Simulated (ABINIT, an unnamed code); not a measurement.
Two runs on RbBr (Pm-3m).

The structure is cubic, space group Pm-3m (No. 221). Conventional cell: a = 4.126 Å, b = 4.126 Å, c = 4.126 Å, α = 90.00°, β = 90.00°, γ = 90.00°. Nearest to Rb lie 8 Br at 3.57 Å. Nearest to Br lie 8 Rb at 3.57 Å. Farther neighbours and most contacts between anions are not listed.

```
Rb Br
1.0
     4.12608    0.00000    0.00000
     0.00000    4.12608    0.00000
     0.00000    0.00000    4.12608
Rb Br
1 1
Direct
  0.00000 0.00000 0.00000
  0.50000 0.50000 0.50000
```

The cell and positions are those that the Materials Project relaxed with its own functionals (PBE, PBE+U or r2SCAN), kept fixed. This is not the form that RbBr usually takes at ambient conditions.

The first (ABINIT, G0W0 on LDA, norm-conserving files, 4×4×4 mesh, 54 bands, screening to 114.3 eV, Godby-Needs plasmon pole) moved the gap on the mesh from 3.67 eV to 6.12 eV.

Question: What gap does the second give (unnamed code, G0W0 on LDA, norm-conserving files, 4×4×4 mesh, 54 bands, screening to 114.29 eV, Godby-Needs plasmon pole)?

6.10 eV, that is −0.02 eV from the first. The unnamed code solves the quasiparticle equation, where the first program linearises it; linearised, the unnamed code gives 6.123 eV. The starting gaps are 3.673 eV and 3.670 eV, so the corrections differ by −0.017 eV. No run here separates the causes.

In the G0W0 run levels were corrected at 2 k points alone, so a gap called «on the mesh» is the least over those, and an edge elsewhere would be missed.

The 4×4×4 mesh is coarse for this cell (its supercell is 17 Å along the shortest edge). The RPA ε∞ on it, from the LDA start, is 2.86; such meshes misread the long-range screening, most where the gap is narrow.

Measured cost of this study's runs, whether or not they are used above (LDA, RbBr, 2 atoms), all on 1 thread of Arm Neoverse V2, shared host:

| program | run | k-mesh | cutoff | bands | empty bands | screening cutoff | frequencies | wall time |
| --- | --- | --- | --- | --- | --- | --- | --- | --- |
| unnamed code | G0W0 | 4×4×4 | 489.8 eV | – | 46 | 114.3 eV | plasmon pole | 5.6 s |

Each time is that of one step. Some steps read the files of earlier runs, which need not all be listed here.

[Paths, hosts, dates, memory and timing lines, banners, echoed tables and standing remarks are left out of the program output.]

[Logs are printed without paths, hosts, clocks, repeated set-up lines and the standing remarks that a program may print on its own settings, such as how far it seeks lower states.]

[Runs of the session that timed out or met a known fault of the program may be left out.]

[Hosts, paths, dates, database ids (printed as entryN), source tags and the programs' standing remarks are cut or masked in the printed files.]

[G0W0 gaps are taken among the corrected bands and points alone; a level outside them can change the order at an edge.]

[Where the unnamed code stands beside ABINIT at settings called matched, ABINIT's density can come from a denser mesh and the files from another edition; pairs whose starting gaps differed by over 0.03 eV were left out, so agreement reads better than it is.]
